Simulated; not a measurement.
# Predicting a coupling of Ni in Im-3m, not its usual structure from a short series in isotropic strain

How does one exchange coupling of Ni in Im-3m, not its usual structure follow strain? One row of the series is withheld as a test of the fit.

Calculated with an electronic-structure code; PBEsol; plane-wave spin-polarised DFT, collinear, PAW, exchange couplings from one run's states; PAW set soft_1.

This is not the structure that Ni takes at ambient pressure and room temperature (fcc); it is a model or a phase of other conditions.

## Step 1: Starting point

Symmetry: Im-3m, No. 229, cubic system. The conventional cell has a = 2.767 Å, b = 2.767 Å, c = 2.767 Å, α = 90.00°, β = 90.00°, γ = 90.00°. Nearest to Ni lie 8 Ni at 2.40 Å.

## Step 2: The reference run

input.yaml

```yaml
crystal:
  lattice:
    - [-1.38371547, 1.38371547, 1.38371547]
    - [1.38371547, -1.38371547, 1.38371547]
    - [1.38371547, 1.38371547, -1.38371547]
  atoms:
    - { symbol: Ni, position: [0.0, 0.0, 0.0], spin: 0.5 }
magnetization:
  spin_polarized: true
kpoints:
  mp_grid: { grid: [20, 20, 20] }
  band_path:
    path:
      - [0.0, 0.0, 0.0]
      - [0.5, -0.5, 0.5]
      - [0.0, 0.0, 0.5]
      - [0.0, 0.0, 0.0]
      - [0.25, 0.25, 0.25]
      - [0.5, -0.5, 0.5]
      - [0.25, 0.25, 0.25]
    npoints: 11
hamiltonian:
  xc: pbesol
  pseudopotentials: { kind: paw, paw: { folder: soft_1 }, xc_functional: pbe }
scf:
  occupations: { method: fermi_dirac, width: 0.1 }
  lower_state_search: "off"
output:
  write_bands: true
  eigenstates:
    nscf_kmesh: { grid: [20, 20, 20] }
    top_band: c18
    exchange_couplings: { magnetic: [{ species: Ni }] }
checkpoint:
  read: ground.run
```

Started as:

```bash
$ dft run input.yaml --threads 4 --pin off --max-ram 8192MiB --backend cpu --events-out ev --progress --plain --runs-dir out
```

Numbers of over 12 decimals in the logs are rounded to 6 here.

What it wrote:

```text
[...]
k-point 0 ↑: bands = [... 5 lower, 15.8836, 15.8836, 15.8836, 17.3319, 17.3319, 44.6716, 44.6716, 44.6716, ... 1 higher]
  k-point 1 ↑: bands = [... 5 lower, 15.8585, 15.8821, 15.9333, 17.3060, 17.3339, 43.7898, 44.4808, 44.5235, ... 1 higher]
  k-point 2 ↑: bands = [... 5 lower, 15.7862, 15.8729, 16.0794, 17.2396, 17.3402, 41.7553, 43.8149, 44.1585, ... 1 higher]
  k-point 255 ↓: bands = [... 5 lower, 14.1782, 18.6754, 18.6754, 18.6754, 28.0602, 28.0602, 28.0602, 34.1694, ... 1 higher]
[key lines of the parts left out:]
SCF converged after 2 iterations
Magnetization: 0.5072 μB (9.2536 up, 8.7464 down)
Free energy (F): -5804.900178 eV
Fermi energy:    18.240460 eV
```

It took 2 min on 4 threads of Arm Neoverse V2, shared host; peak memory 0.97 GiB; 8 min of CPU time.

The state is ferromagnetic, the couplings are taken by the formula for constrained moments, and E = −Σ J_ij e_i·e_j over ordered pairs of unit vectors. The series follows the Ni–Ni pairs at 2.40 Å that are the strongest in this run. The other runs scale the cell and the atoms with it by 1 + ε, without relaxing, and converge the same order anew.

## Step 3: The series

| strain ε (%) | J (meV) | mean-field temperature (K) | largest moment (μB) | cheapest rotation on the mesh | gap |
| --- | --- | --- | --- | --- | --- |
| -2 | 2.055 | 177 | 0.40 | negative | none |
| -1 | 2.811 | 253 | 0.48 | not negative | none |
| 0 | 3.218 | 300 | 0.53 | not negative | none |
| +1 | ? | ? | ? | ? | ? |
| +2 | 3.574 | 349 | 0.59 | not negative | none |
| +4 | 3.656 | 367 | 0.63 | not negative | none |

Not in the table, since the run failed, left the order or spin state, lacked empty bands or strained the cell another way: isotropic strain -4 %. The cheapest rotation is the lowest energy of a small turn of the moments; a negative one marks a state that is not the lowest by its couplings. Wanted: J at strain ε = +1 %.

## Step 4: The fit

J is a net of several terms, and no law is assured; as a first guess try a power of the distance, |J| ∝ d^(−n), a straight line of ln|J| against ln(1 + ε): ln|J| = a + b ln(1 + ε), with n = −b.

| x = ln(1 + ε) | y = ln\|J\| | x − x̄ | y − ȳ | fit |
| --- | --- | --- | --- | --- |
| -0.02020 | 0.7203 | -0.0260 | -0.378 | 0.8757 |
| -0.01005 | 1.034 | -0.0158 | -0.0650 | 0.9628 |
| 0 | 1.169 | -0.00575 | 0.0702 | 1.049 |
| 0.01980 | 1.274 | 0.0140 | 0.175 | 1.219 |
| 0.03922 | 1.296 | 0.0335 | 0.198 | 1.386 |

With x̄ = 0.005754 and ȳ = 1.099, least squares gives b = Σ(x − x̄)(y − ȳ)/Σ(x − x̄)² = 8.585 and a = ȳ − b x̄ = 1.049. At x = 0.009950 the line gives y = 1.135, so J = 3.11 meV.

## Step 5: What came out

| Quantity | Value |
| --- | --- |
| J predicted by the fit | 3.11 meV |
| J of the withheld run | 3.45 meV |
| mean-field temperature of the withheld run | 330 K |
| largest moment of the withheld run | 0.567 μB |
| its cheapest rotation and gap | not negative, none |

In words: The fit predicts 3.11 meV, and the withheld run gave 3.45 meV: a miss of 9.8 %. The line holds the rows used within 17 % of J, so the simple law is only rough over this range. No exponent is read from so poor a fit. In 4 of the 6 runs the program gave no Tyablikov temperature (state not lowest, unstable interpolation and mean unsettled). Where the cheapest rotation is negative the state is not the lowest by its own couplings, or nearly so, and the mean-field temperature can be that of another order; the fit is made on J alone.

Caveats: Computed site moments are counted inside spheres whose size follows the cell. Atoms were strained with the cell and not relaxed. Temperatures are mean-field values for classical spins, which lie above the model's own transition. Against total energies, removing the moments altogether costs 6.1 meV a magnetic atom in free energy at this smearing and 9.3 meV at zero width, no more than the order of the 39 meV that disordering costs in the model, so a model of fixed moments is doubtful. The cell is a computed entry of a database, at its computed volume; whether it is the phase that this substance takes at low temperature was not checked, so the results belong to this structure alone. The program's own search for lower states was off in the run that this rests on.

[Logs and program files are shortened in this print: banners, set-up blocks, solver, clock and traceback lines can be left out without a mark of their own.]

[Logs are printed without paths, hosts, clocks, repeated set-up lines and the standing remarks that a program may print on its own settings, such as how far it seeks lower states.]

[Hosts, paths, dates, database ids (printed as entryN), source tags and the programs' standing remarks are cut or masked in the printed files.]

[Where a cell is said to come from a database of computed structures, the database is the Materials Project.]
